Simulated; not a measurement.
## NbC (Niobocarbide, Fm-3m): in-plane stress against strain, fitted and tested on a withheld row

System: NbC (Niobocarbide, Fm-3m), 1 C and 1 Nb in the cell. From the study “NbC (Niobocarbide, Fm-3m): modes against biaxial strain in the (111) plane”.

Method: DFT LDA, scalar-relativistic, plane waves, PAW; PAW set soft_1. Settings shared by all rows: cutoff 420 eV. The runs are without spin polarisation, although the cell has an odd electron count. The PAW files were made for PBE; the program adapts parts of them to the functional of the run, but their partial waves stay those of PBE, an approximation that was not tested in this session. Only the zone centre was solved, so an instability at another wavevector cannot show here.

Stress is positive in compression; energies are extrapolated to zero smearing, and E0 is that at rest; the edges not held and the atoms are relaxed in each cell; all runs use 16×16×16 k points and Methfessel-Paxton smearing of 0.2 eV.

Computed values, one withheld:

| strain (%) | in-plane stress (GPa) |
| --- | --- |
| -4 | 29.07 |
| -3 | 21.14 |
| -2 | 13.61 |
| -1 | 6.57 |
| 0 | 0.01 |
| 1 | -6.11 |
| 2 | -11.82 |
| 3 | -17.16 |
| 4 | ? |

**Question.** Fit the rows given and predict the in-plane stress at strain = 4 %.

**Law.** Hooke's law makes the stress proportional to the strain at first, and higher-order elasticity bends the line, so a cubic is fitted; stress is positive in compression. In symbols, σ = c0 + c1 x + c2 x² + c3 x³, x in %, with in-plane stress in GPa.

**Fit.** Least squares on 8 rows gives c0 = 0.017922, c1 = -6.3514, c2 = 0.21784 and c3 = -0.0027525.

| strain (%) | computed | fit | computed − fit |
| --- | --- | --- | --- |
| -4 | 29.07 | 29.085 | -0.015 |
| -3 | 21.14 | 21.107 | 0.033 |
| -2 | 13.61 | 13.614 | -0.004 |
| -1 | 6.57 | 6.590 | -0.020 |
| 0 | 0.01 | 0.018 | -0.008 |
| 1 | -6.11 | -6.118 | 0.008 |
| 2 | -11.82 | -11.836 | 0.016 |
| 3 | -17.16 | -17.150 | -0.010 |

The slope at zero strain gives a biaxial modulus of −100 c1 = 635 GPa in the (111) plane.

**Prediction.** At strain = 4 % the law predicts -22.078 GPa. The computed value is -22.12 GPa, 0.042 below the prediction (0.2 % of it). The row lies beyond the fitted rows, so this is an extrapolation. The miss is 2.5 times the rms residual of the fit, 0.017.

Measured cost of this study's runs, whether or not they are used above (LDA, NbC, 2 atoms, cutoff 420 eV), all on 4 threads of Arm Neoverse V1, shared host:

| run | k-mesh | runs | wall time |
| --- | --- | --- | --- |
| cell relaxation | 8×8×8 | 1 | 1.3 s |
| cell relaxation | 16×16×16 | 10 | 2.8 to 17 s each |
| DFPT phonons | 16×16×16 | 9 | 8.9 to 28 s each |

[Hosts, paths, dates, database ids (printed as entryN), source tags and the programs' standing remarks are cut or masked in the printed files.]
